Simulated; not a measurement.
**Magnetic state of Ca2CuO3 from several starts**

Wanted: the moments of Ca2CuO3 and the energy of each order that was tried.

Calculated with an electronic-structure code; LDA with U = 4.8 eV on Cu d; plane-wave spin-polarised DFT, collinear, default PAW files, self-consistent single point.

**1. The starting structure**

It takes space group Immm (No. 71, orthorhombic). Conventional cell: a = 3.259 Å, b = 3.779 Å, c = 12.239 Å, α = 90.00°, β = 90.00°, γ = 90.00°. Nearest to Ca lie 7 O at 2.33 to 2.50 Å. Nearest to Cu lie 4 O at 1.89 to 1.96 Å. Nearest to O lie 1 Cu at 1.96 Å and 5 Ca at 2.33 to 2.50 Å. Nearest to O lie 2 Cu at 1.89 Å and 4 Ca at 2.45 Å. Farther neighbours and most contacts between anions are not listed.

Structure file:

```cif
data_structure
_symmetry_space_group_name_H-M 'Immm'
_symmetry_Int_Tables_number 71
_cell_length_a 3.2590
_cell_length_b 3.7790
_cell_length_c 12.2390
_cell_angle_alpha 90.000
_cell_angle_beta 90.000
_cell_angle_gamma 90.000
_cell_volume 150.73
loop_
_atom_site_label
_atom_site_type_symbol
_atom_site_symmetry_multiplicity
_atom_site_Wyckoff_symbol
_atom_site_fract_x
_atom_site_fract_y
_atom_site_fract_z
_atom_site_occupancy
Ca1 Ca 4 j 0.50000 0.00000 0.85000 1
Cu1 Cu 2 d 0.00000 0.50000 0.00000 1
O1 O 4 j 0.50000 0.00000 0.66000 1
O2 O 2 a 0.00000 0.00000 0.00000 1
```

**2. Order 1, typed as ferro +**

The density is converged from the given moments; the state reached depends on that start.

All moments start parallel, the simplest order.

input.yaml

```yaml
crystal:
  lattice:
    - [-1.6295, 1.8895, 6.1195]
    - [1.6295, -1.8895, 6.1195]
    - [1.6295, 1.8895, -6.1195]
  atoms:
    - { symbol: Ca, position: [0.85, 0.35, 0.5] }
    - { symbol: Ca, position: [0.15, 0.65, 0.5] }
    - { symbol: Cu, position: [0.5, 0.0, 0.5], spin: 1.0 }
    - { symbol: O, position: [0.66, 0.16, 0.5] }
    - { symbol: O, position: [0.34, 0.84, 0.5] }
    - { symbol: O, position: [0.0, 0.0, 0.0] }
magnetization:
  spin_polarized: true
kpoints:
  mp_grid: { grid: [12, 12, 12] }
hamiltonian:
  xc: lda
  hubbard:
    sites: [{ species: Cu, l: d, u_eff: 4.8 }]
    projectors: ortho-atomic
scf:
  occupations: { method: fermi_dirac, width: 0.05 }
checkpoint:
  write: ground.run
  compress: false
  write_wavefunctions: false
  write_every: 100000
```

Launch:

```console
$ dft run input.yaml --threads 4 --pin off --max-ram 8192MiB --backend cpu --events-out ev --progress --plain --runs-dir out
```

Numbers of over 12 decimals in the logs are rounded to 6 here.

Output:

```text
basis.fft_grid_basis auto: the FFT boxes are laid along the combinations [[1, 0, 1], [0, 1, 1], [0, 0, 1]] of the cell's own vectors, 3.779, 3.259 and 6.609 Å long. The dense box has 27×24×45 points. Along the cell's own vectors, as sized, it would have 45×45×45, 3.12 times as many. Of the 8 symmetry operations that the crystal satisfies within crystal.symmetry.tolerance (time reversal apart; of a slab, those that ke [...]
Engine: dft, aarch64-unknown-linux-gnu
Pseudopotentials: kind: paw
Pseudopotential: Ca, paw, valence charge 10, recommended cutoff 420 eV (normal), Ca.paw
Pseudopotential: Cu, paw, valence charge 19, recommended cutoff 420 eV (normal), Cu.paw
Pseudopotential: O, paw, valence charge 6, recommended cutoff 420 eV (normal), O.paw
Functional definition: SPW92
  exchange = slater_x
  correlation = pw_c
Crystal: 6 atoms, lattice volume = 75.366 Å³
Basis set: ecut = 420 eV, 1483 PW (Γ), FFT grids on a1+a3, a2+a3, a3
Bands: 35, of which v1, the nominal top of the filled ones, is band 29 counted from 1 (28 counted from 0)
Symmetry: 8 space group operations
Space group: Immm (ITA 71), of the structure as read, at distance tolerance 4.2e-5 Å
Magnetic group: BNS 71.533 (UNI 631), of the structure as read, at distance tolerance 4.2e-5 Å
k-points: 280 of 1728
Non-local potential: Ca, projectors of the file, l = 0: 3, l = 1: 2, l = 2: 2
Non-local potential: Cu, projectors of the file, l = 0: 3, l = 1: 2, l = 2: 3, l = 3: 1
Non-local potential: O, projectors of the file, l = 0: 2, l = 1: 2, l = 2: 1
PAW form: soft (Blöchl's): semilocal exchange-correlation on the pseudo side does not see the compensation charge
PAW frozen core: Ca, regenerated for the run's functional, and the local potential with it (the file was generated under x = pbe(κ = 0.804, μ = 0.219515), c = pbe(β = 0.066725))
PAW frozen core: Cu, regenerated for the run's functional, and the local potential with it (the file was generated under x = pbe(κ = 0.804, μ = 0.219515), c = pbe(β = 0.066725))
PAW frozen core: O, regenerated for the run's functional, and the local potential with it (the file was generated under x = pbe(κ = 0.804, μ = 0.219515), c = pbe(β = 0.066725))
PAW one-centre angular grid: Ca, 110 points (default); XC on 64 Gauss nodes
PAW one-centre angular grid: Cu, 590 points (default); XC on 64 Gauss nodes
PAW one-centre angular grid: O, 110 points (default); XC on 64 Gauss nodes
Initial density: superposition of atomic densities (chi_scale 0.1, normalization cell, long waves kept (reshape's long-wave potential 0.05 eV rms))
Starting moments: Σ|m| = 1 μB on 1 of 6 sites
Initial wavefunctions: pseudopotential atomic-orbital guess
Functional: x = slater, c = lda
SCF iter   1: F=—  HF=-11774.506680 eV  |F-HF|=—  |Δ(HF+E_count)|=         —  Δρ=8.56e-2 (↑8.56e-2 ↓5.36e-2)  dr2=1.25e1  dr2_m=1.04e0  M=0.268 μB ∫|m|=0.365 μB  β_m=0.30  ethr=3.10e-3  ⟨swp⟩=8.4  Hψ=97462  notcnv=0
preconditioner: auto → Kerker (q_TF=auto, 2.604 Å⁻¹)  [metal: Δε(μ)=0.006 eV  Ē_g=13.503 eV  σ=0.050 eV  W_gap=0.03  n_scr=24 (ndim 8)  ℏωp=28.7 eV  f_vac=0.000  D(μ)=1.09/eV (n_scr^D=2)]
spin=Collinear: Kerker preconditioning applied to the charge; magnetization (m = ρ↑ − ρ↓) channel mixes plain (no charge-response kernel on spin).
SCF iter   2: F=—  HF=-11772.896104 eV  |F-HF|=—  |Δ(HF+E_count)|=    1.61e0  Δρ=4.50e-2 (↑4.50e-2 ↓3.60e-2)  dr2=3.46e0  dr2_m=6.80e-1  M=0.229 μB ∫|m|=0.289 μB  β_m=0.30  ethr=3.10e-3  ⟨swp⟩=3.2  Hψ=38180  notcnv=0  defer=655
SCF iter   3: F=—  HF=-11772.347354 eV  |F-HF|=—  |Δ(HF+E_count)|=   5.49e-1  Δρ=3.28e-2 (↑3.28e-2 ↓1.99e-2)  dr2=1.52e0  dr2_m=3.52e-1  M=0.231 μB ∫|m|=0.281 μB  β_m=0.30  ethr=3.10e-3  ⟨swp⟩=3.7  Hψ=34350  notcnv=0  defer=674
SCF iter   4: F=—  HF=-11772.082194 eV  |F-HF|=—  |Δ(HF+E_count)|=   2.65e-1  Δρ=2.11e-2 (↑1.91e-2 ↓2.11e-2)  dr2=5.04e-1  dr2_m=2.29e-1  M=0.199 μB ∫|m|=0.239 μB  β_m=0.30  ethr=2.66e-3  ⟨swp⟩=2.9  Hψ=27809  notcnv=0  defer=777
SCF iter   5: F=—  HF=-11771.931170 eV  |F-HF|=—  |Δ(HF+E_count)|=   1.51e-1  Δρ=2.09e-2 (↑1.12e-2 ↓2.09e-2)  dr2=1.21e-1  dr2_m=1.52e-1  M=0.172 μB ∫|m|=0.205 μB  β_m=0.30  ethr=8.84e-4  ⟨swp⟩=3.8  Hψ=39563  notcnv=0  defer=803
SCF iter   6: F=—  HF=-11771.951956 eV  |F-HF|=—  |Δ(HF+E_count)|=   2.08e-2  Δρ=1.14e-2 (↑1.10e-2 ↓1.14e-2)  dr2=2.98e-2  dr2_m=8.48e-2  M=0.166 μB ∫|m|=0.194 μB  β_m=0.30  ethr=2.13e-4  ⟨swp⟩=2.6  Hψ=38805  notcnv=0  defer=793
SCF iter   7: F=—  HF=-11771.949155 eV  |F-HF|=—  |Δ(HF+E_count)|=   2.80e-3  Δρ=9.57e-3 (↑7.93e-3 ↓9.57e-3)  dr2=1.23e-2  dr2_m=5.13e-2  M=0.157 μB ∫|m|=0.182 μB  β_m=0.30  ethr=5.23e-5  ⟨swp⟩=2.5  Hψ=26839  notcnv=0  defer=793
SCF iter   8: F=—  HF=-11771.949825 eV  |F-HF|=—  |Δ(HF+E_count)|=   6.70e-4  Δρ=7.78e-3 (↑7.78e-3 ↓5.27e-3)  dr2=4.99e-3  dr2_m=2.87e-2  M=0.153 μB ∫|m|=0.175 μB  β_m=0.30  ethr=2.15e-5  ⟨swp⟩=2.2  Hψ=33255  notcnv=0  defer=794
Mixer restart at iter 8: flushing history
spin-set hold released at iteration 8 (site moments contracting): the magnetisation degrees of freedom join the quasi-Newton model from the next iteration; the mixer history was flushed
SCF iter   9: F=—  HF=-11771.952454 eV  |F-HF|=—  |Δ(HF+E_count)|=   2.63e-3  Δρ=6.06e-3 (↑6.06e-3 ↓4.02e-3)  dr2=2.89e-3  dr2_m=1.73e-2  M=0.147 μB ∫|m|=0.167 μB  β_m=0.65  ethr=8.76e-6  ⟨swp⟩=1.1  Hψ=20664  notcnv=0  defer=792
[...]
SCF iter  16: F=—  HF=-11771.957734 eV  |F-HF|=—  |Δ(HF+E_count)|=   4.65e-5  Δρ=1.03e-4 (↑6.29e-5 ↓1.03e-4)  dr2=1.33e-5  dr2_m=3.61e-6  M=0.032 μB ∫|m|=0.035 μB  β_m=0.96  ethr=1.48e-8  ⟨swp⟩=2.0  Hψ=35141  notcnv=0  defer=791
SCF iter  17: F=—  HF=-11771.957747 eV  |F-HF|=—  |Δ(HF+E_count)|=   1.27e-5  Δρ=9.42e-5 (↑4.67e-5 ↓9.42e-5)  dr2=1.10e-5  dr2_m=1.43e-6  M=0.024 μB ∫|m|=0.026 μB  β_m=0.22  ethr=1.48e-8  ⟨swp⟩=2.0  Hψ=31863  notcnv=0  defer=791
SCF iter  18: F=—  HF=-11771.957754 eV  |F-HF|=—  |Δ(HF+E_count)|=   7.36e-6  Δρ=3.75e-5 (↑3.67e-5 ↓3.75e-5)  dr2=5.75e-6  dr2_m=4.93e-7  M=0.015 μB ∫|m|=0.017 μB  β_m=0.72  ethr=1.48e-8  ⟨swp⟩=2.0  Hψ=31672  notcnv=0  defer=791
SCF iter  19: F=—  HF=-11771.957756 eV  |F-HF|=—  |Δ(HF+E_count)|=   1.50e-6  Δρ=2.58e-5 (↑2.28e-5 ↓2.58e-5)  dr2=3.40e-7  dr2_m=3.72e-7  M=-0.009 μB ∫|m|=0.010 μB  β_m=0.86  ethr=1.01e-8  ⟨swp⟩=2.4  Hψ=35382  notcnv=0  defer=791
SCF iter  20: F=—  HF=-11771.957758 eV  |F-HF|=—  |Δ(HF+E_count)|=   1.86e-6  Δρ=1.20e-5 (↑1.20e-5 ↓1.00e-5)  dr2=2.12e-7  dr2_m=3.65e-8  M=-0.003 μB ∫|m|=0.003 μB  β_m=0.93  ethr=5.97e-10  ⟨swp⟩=2.4  Hψ=36225  notcnv=0  defer=789
iter 21 did not close the SCF: its close was put off for a magnetic moment that had not settled (scf_convergence_deferred on its scf_iter line)
SCF iter  21: F=-11771.957758 eV  HF=-11771.957758 eV  |F-HF|=8.57e-8  |Δ(HF+E_count)|=   1.61e-7  Δρ=6.67e-6 (↑6.67e-6 ↓4.42e-6)  dr2=7.75e-8  dr2_m=2.30e-9  M=-0.001 μB ∫|m|=0.001 μB  β_m=0.89  ethr=1.75e-10  ⟨swp⟩=1.0  Hψ=56856  notcnv=0
iter 22 did not close the SCF: its close was put off for a magnetic moment that had not settled (scf_convergence_deferred on its scf_iter line)
SCF iter  22: F=-11771.957758 eV  HF=-11771.957758 eV  |F-HF|=3.23e-9  |Δ(HF+E_count)|=   1.55e-8  Δρ=2.06e-6 (↑2.06e-6 ↓1.05e-6)  dr2=4.81e-9  dr2_m=6.10e-10  M=0.001 μB ∫|m|=0.001 μB  β_m=0.86  ethr=1.36e-10  ⟨swp⟩=1.1  Hψ=53068  notcnv=0
SCF iter  23: F=-11771.957758 eV  HF=-11771.957758 eV  |F-HF|=4.31e-10  |Δ(HF+E_count)|=   6.49e-9  Δρ=4.61e-7 (↑4.57e-7 ↓4.61e-7)  dr2=9.55e-10  dr2_m=2.20e-11  M=0.000 μB ∫|m|=0.000 μB  ethr=8.44e-12  ⟨swp⟩=1.0  Hψ=56842  notcnv=0
SCF 1 converged in 23 iterations: F = -11771.957758 eV  dr2 = 9.55e-10
  greatest PAW one-centre occupation: 1.000 electrons in one spin orbital (limit 2), on the Cu atom at site 2 (counted from 0), in its partial waves of l = 0
WARN: the starting moments were not kept: the SCF closed with an absolute magnetisation of 1.8e-5 μB, where they sum to 1 μB in size (1 site). That is at most 0.1 of that sum. Measured as dr2_m measures the in/out step, that magnetisation stands 4.6e-10 eV from none, at or under the dr2_threshold of 1.0e-7 eV: it is no larger than a step whose dr2_m would equal this threshold. The system may hold no moment; this SCF  [...]
SCF converged after 23 iterations
Magnetization: 0.0000 μB (28.5000 up, 28.5000 down)
Absolute magnetization: 0.0000 μB (∫|ρ↑−ρ↓|, with the PAW one-centre terms)
Spin contamination: 0.0000 ħ² per cell (⟨S²⟩ above its minimum at these occupations)
Per-site moments (μB) at R_I (Å): [(8.61538652978408e-8, 0.959232), (8.615386526886948e-8, 0.959232), (1.1060945868471118e-5, 0.779419), (1.5573443419339783e-6, 0.807774), (1.557344341972373e-6, 0.807774), (2.5546667900578205e-6, 0.779419)]
Free energy (F): -11771.957758 eV
Harris-Foulkes:  -11771.957758 eV  (|F-HF|=4.31e-10)
Internal energy: -11771.949435 eV  (E = F + TS)
E sigma→0 (E₀):  -11771.953596 eV
Entropy (-TS):   -0.008323 eV (-1.387 meV/atom)
Fermi energy:    9.661337 eV
--- Per-component energies (eV) ---
  E_band       = -684.823089
  E_kinetic    = 1378.193669
  E_local      = -7812.798596  (includes V_loc(G=0)·N_el)
  E_nonlocal   = 680.405579
  E_hartree    = 3261.214963
  E_xc         = -579.284925
  E_vxc        = -738.229524  (∫ρ·V_xc dr)
  E_hubbard    = 0.940389  (on-site DFT+U / exact-exchange correction)
  E_vhub       = -20.997607  (the Hubbard potential's part of the band-sum identity)
  E_paw        = -3666.748438  (= ΣΔE_a)
  E_vpaw       = -693.833501  (= ΣTr[D̂ρ^β])
  E_aug_tail   = 0.007604  (compensation charges beyond the density's cutoff)
  E_ewald      = -5035.186435
  E_core_change = 1.306756  (= ΣΔE_core)
  E_smearing   = -0.008323  (= −TS)
  E_closure    = 0.000000  (closes the sum)
  Σ components = -11771.957758   (vs F -11771.957758, Δ=0.00e0)
Occupation matrices written to <dir>
```

Elapsed: 44 s, on 4 threads of Arm Neoverse V2, shared host; peak memory 1.3 GiB; 2.9 min of CPU time.

In the SCF lines HF is the Harris–Foulkes energy and dr2 the Hartree energy of the density residual, in eV; the loop may stop once dr2 is under the threshold and the program's other checks hold. Hψ counts applications of the Hamiltonian.

The site moment vanishes on all atoms.

The run ends non-magnetic by the rule used here (no moment over 0.15 μB; the largest is 0.000).

**3. Order 2, typed as antiferro q=(0,0,1/2) +−**

Wavevectors q are in fractions of the reciprocal vectors of the first cell as typed.

Opposed moments come next; the k mesh has the same density, so that energies compare.

The cell is doubled to 12 atoms to hold this order.

input.yaml, the sections that differ from step 2:

```yaml
crystal:
  lattice:
    - [-1.6295, 1.8895, 6.1195]
    - [1.6295, -1.8895, 6.1195]
    - [3.259, 3.779, -12.239]
  atoms:
    - { symbol: Ca, position: [0.85, 0.35, 0.25] }
    - { symbol: Ca, position: [0.85, 0.35, 0.75] }
    - { symbol: Ca, position: [0.15, 0.65, 0.25] }
    - { symbol: Ca, position: [0.15, 0.65, 0.75] }
    - { symbol: Cu, position: [0.5, 0.0, 0.25], spin: 1.0 }
    - { symbol: Cu, position: [0.5, 0.0, 0.75], spin: -1.0 }
    - { symbol: O, position: [0.66, 0.16, 0.25] }
    - { symbol: O, position: [0.66, 0.16, 0.75] }
    - { symbol: O, position: [0.34, 0.84, 0.25] }
    - { symbol: O, position: [0.34, 0.84, 0.75] }
    - { symbol: O, position: [0.0, 0.0, 0.0] }
    - { symbol: O, position: [0.0, 0.0, 0.5] }
kpoints:
  mp_grid: { grid: [12, 12, 6] }
output:
  write_density: true
  write_potential: true
  elf: true
  volumetric_format: npy
# magnetization, hamiltonian, scf, checkpoint: as in step 2
```

Output:

```text
[...]
Crystal: 12 atoms, lattice volume = 150.733 Å³
Basis set: ecut = 420 eV, 2953 PW (Γ), FFT grids on a1−a2, a2, a1+a2+a3
Bands: 70, of which v1, the nominal top of the filled ones, is band 57 counted from 1 (56 counted from 0)
Symmetry: 4 space group operations
[...]
k-points: 242 of 864
[...]
Starting moments: Σ|m| = 2 μB on 2 of 12 sites
Starting magnetic order: antiferromagnet; a translation exchanges its spin sublattices: spin-degenerate at every k-point
[...]
SCF iter   1: F=—  HF=-23549.153963 eV  |F-HF|=—  |Δ(HF+E_count)|=         —  Δρ=6.69e-2 (↑6.69e-2 ↓6.69e-2)  dr2=2.49e1  dr2_m=1.21e0  M=0.000 μB ∫|m|=1.189 μB  β_m=0.30  ethr=3.10e-3  ⟨swp⟩=10.0  Hψ=84387  notcnv=0  defer=92
[...]
SCF iter   2: F=—  HF=-23545.964160 eV  |F-HF|=—  |Δ(HF+E_count)|=    3.19e0  Δρ=3.45e-2 (↑3.45e-2 ↓3.45e-2)  dr2=7.15e0  dr2_m=6.88e-1  M=0.000 μB ∫|m|=1.189 μB  β_m=0.30  ethr=3.10e-3  ⟨swp⟩=3.4  Hψ=32866  notcnv=0  defer=1380
[...]
spin=Collinear: Resta preconditioning applied to the charge; magnetization (m = ρ↑ − ρ↓) channel mixes plain (no charge-response kernel on spin).
SCF iter   3: F=—  HF=-23544.685135 eV  |F-HF|=—  |Δ(HF+E_count)|=    1.28e0  Δρ=2.01e-2 (↑2.01e-2 ↓2.01e-2)  dr2=2.59e0  dr2_m=2.82e-1  M=0.000 μB ∫|m|=1.276 μB  β_m=0.30  ethr=3.10e-3  ⟨swp⟩=4.3  Hψ=28114  notcnv=0  defer=1372
[...]
SCF iter  20: F=-23544.026401 eV  HF=-23544.026401 eV  |F-HF|=4.44e-10  |Δ(HF+E_count)|=   3.94e-8  Δρ=1.18e-6 (↑1.18e-6 ↓1.18e-6)  dr2=5.01e-9  dr2_m=6.27e-10  M=0.000 μB ∫|m|=1.320 μB  ethr=8.77e-11  ⟨swp⟩=12.9  Hψ=64639  notcnv=0
SCF 1 converged in 20 iterations: F = -23544.026401 eV  dr2 = 5.01e-9
[...]
SCF converged after 20 iterations
Magnetization: 0.0000 μB (57.0000 up, 57.0000 down)
Absolute magnetization: 1.3059 μB (∫|ρ↑−ρ↓|, with the PAW one-centre terms)
[...]
Per-site moments (μB) at R_I (Å): [(0.00332846, 0.959232), (-0.00332846, 0.959232), (0.00332846, 0.959232), (-0.00332846, 0.959232), (0.380689, 0.779419), (-0.380689, 0.779419), (0.072734, 0.807774), (-0.072734, 0.807774), (0.072734, 0.807774), (-0.072734, 0.807774), (-2.5834337161843634e-17, 0.779419), (2.4628675974302703e-17, 0.779419)]
Free energy (F): -23544.026401 eV
[...]
Internal energy: -23544.026382 eV  (E = F + TS)
E sigma→0 (E₀):  -23544.026392 eV
Entropy (-TS):   -0.000019 eV (-0.002 meV/atom)
Fermi energy:    9.624962 eV
[...]
--- Band table (eV; the first three rows and the last of 484) ---
  k-point 0 ↑: bands = [... 53 lower, 8.0199, 8.0990, 8.1373, 8.1642, 10.5613, 11.1077, 11.6778, 12.9136, ... 9 higher]
  k-point 1 ↑: bands = [... 53 lower, 7.9789, 7.9802, 8.0312, 8.2057, 10.4625, 11.4919, 11.9582, 13.1687, ... 9 higher]
  k-point 2 ↑: bands = [... 53 lower, 7.8002, 7.8345, 7.8929, 8.6877, 10.2195, 12.3678, 12.5965, 13.7871, ... 9 higher]
  k-point 241 ↓: bands = [... 53 lower, 7.5997, 8.0868, 8.1585, 9.2268, 10.2721, 13.1299, 13.1762, 14.1308, ... 9 higher]
Occupation matrices written to <dir>
```

Elapsed: 93 s, on 4 threads; peak memory 3.3 GiB; 6.1 min of CPU time.

Site moment by atom:

```csv
atom,site moment (μB)
Ca1,0.003
Ca2,-0.003
Ca3,0.003
Ca4,-0.003
Cu5,0.381
Cu6,-0.381
O7,0.073
O8,-0.073
O9,0.073
O10,-0.073
O11,0.000
O12,0.000
```

The run ends antiferromagnetic, with moments up to 0.381 μB, 9.24 meV an atom below the first run in free energy.

**4. Run 3 (antiferro q=(0,1/2,0) +−)**

The density is converged from the given moments; the state reached depends on that start.

The shells start from the occupation matrices of the lowest run so far, in the hope that the orders share one orbital state.

The cell is doubled to 12 atoms to hold this order.

This run holds the same structure in another cell (b 6.609 → 13.217 Å, c 13.217 → 6.609 Å).

input.yaml

```yaml
crystal:
  lattice:
    - [-1.6295, 1.8895, 6.1195]
    - [3.259, -3.779, 12.239]
    - [1.6295, 1.8895, -6.1195]
  atoms:
    - { symbol: Ca, position: [0.85, 0.175, 0.5] }
    - { symbol: Ca, position: [0.85, 0.675, 0.5] }
    - { symbol: Ca, position: [0.15, 0.325, 0.5] }
    - { symbol: Ca, position: [0.15, 0.825, 0.5] }
    - { symbol: Cu, position: [0.5, 0.0, 0.5], spin: 1.0 }
    - { symbol: Cu, position: [0.5, 0.5, 0.5], spin: -1.0 }
    - { symbol: O, position: [0.66, 0.08, 0.5] }
    - { symbol: O, position: [0.66, 0.58, 0.5] }
    - { symbol: O, position: [0.34, 0.42, 0.5] }
    - { symbol: O, position: [0.34, 0.92, 0.5] }
    - { symbol: O, position: [0.0, 0.0, 0.0] }
    - { symbol: O, position: [0.0, 0.5, 0.0] }
magnetization:
  spin_polarized: true
kpoints:
  mp_grid: { grid: [12, 6, 12] }
hamiltonian:
  xc: lda
  hubbard:
    occupation_matrices:
      a2_more:
        matrix:
          - [0.9575, 0.0, 0.0, -0.0099, 0.0]
          - [0.0, 0.9978, 0.0, 0.0, 0.0]
          - [0.0, 0.0, 0.997, 0.0, 0.0]
          - [-0.0099, 0.0, 0.0, 0.9631, 0.0]
          - [0.0, 0.0, 0.0, 0.0, 0.9971]
      a2_less:
        matrix:
          - [0.7049, 0.0, 0.0, -0.1565, 0.0]
          - [0.0, 0.9976, 0.0, 0.0, 0.0]
          - [0.0, 0.0, 0.9969, 0.0, 0.0]
          - [-0.1565, 0.0, 0.0, 0.8732, 0.0]
          - [0.0, 0.0, 0.0, 0.0, 0.9968]
    sites:
      - { site: 4, l: d, u_eff: 4.8, starting_ns: [{ spin: up, occupation_matrix: a2_more }, { spin: down, occupation_matrix: a2_less }] }
      - { site: 5, l: d, u_eff: 4.8, starting_ns: [{ spin: up, occupation_matrix: a2_less }, { spin: down, occupation_matrix: a2_more }] }
    projectors: ortho-atomic
scf:
  occupations: { method: fermi_dirac, width: 0.05 }
  lower_state_search: "off"
checkpoint:
  write: ground.run
  compress: false
  write_wavefunctions: false
  write_every: 100000
```

Output:

```text
[...]
Crystal: 12 atoms, lattice volume = 150.733 Å³
Basis set: ecut = 420 eV, 2947 PW (Γ)
Bands: 70, of which v1, the nominal top of the filled ones, is band 57 counted from 1 (56 counted from 0)
Symmetry: 4 space group operations
[...]
k-points: 242 of 864
[...]
Starting moments: Σ|m| = 2 μB on 2 of 12 sites
[...]
--- Specified on-site occupations, and those of the state reported ---
  electrons in the specified blocks: 18.9638 specified, 19.0643 found
  site 4 (l=d) ↓: largest change of an orbital's occupation 0.1802; electrons 4.5694 specified, 4.7490 found; spectral distance 0.1802
  site 5 (l=d) ↑: largest change of an orbital's occupation 0.1802; electrons 4.5694 specified, 4.7490 found; spectral distance 0.1802
[...]
Occupation matrices written to <dir>
[key lines of the parts left out:]
SCF converged after 25 iterations
Magnetization: 0.0000 μB (57.0000 up, 57.0000 down)
Free energy (F): -23543.915606 eV
Fermi energy:    9.659836 eV
```

Run time: 1.7 min. Hardware: 4 threads; peak memory 3.4 GiB.

Site moment by atom:

```csv
atom,site moment (μB)
Ca1,0.0004
Ca2,-0.0004
Ca3,-0.0004
Ca4,0.0004
Cu5,0.0383
Cu6,-0.0383
O7,0.0073
O8,-0.0073
O9,-0.0073
O10,0.0073
O11,0.0113
O12,-0.0113
```

The run ends non-magnetic by the rule used here (no moment over 0.15 μB; the largest is 0.038).

(Continued in part 2 of 2.)

[Logs and program files are shortened in this print: banners, set-up blocks, solver, clock and traceback lines can be left out without a mark of their own.]

[Logs are printed without paths, hosts, clocks, repeated set-up lines and the standing remarks that a program may print on its own settings, such as how far it seeks lower states.]

[Hosts, paths, dates, database ids (printed as entryN), source tags and the programs' standing remarks are cut or masked in the printed files.]

[Where a cell is said to come from a database of computed structures, the database is the Materials Project.]
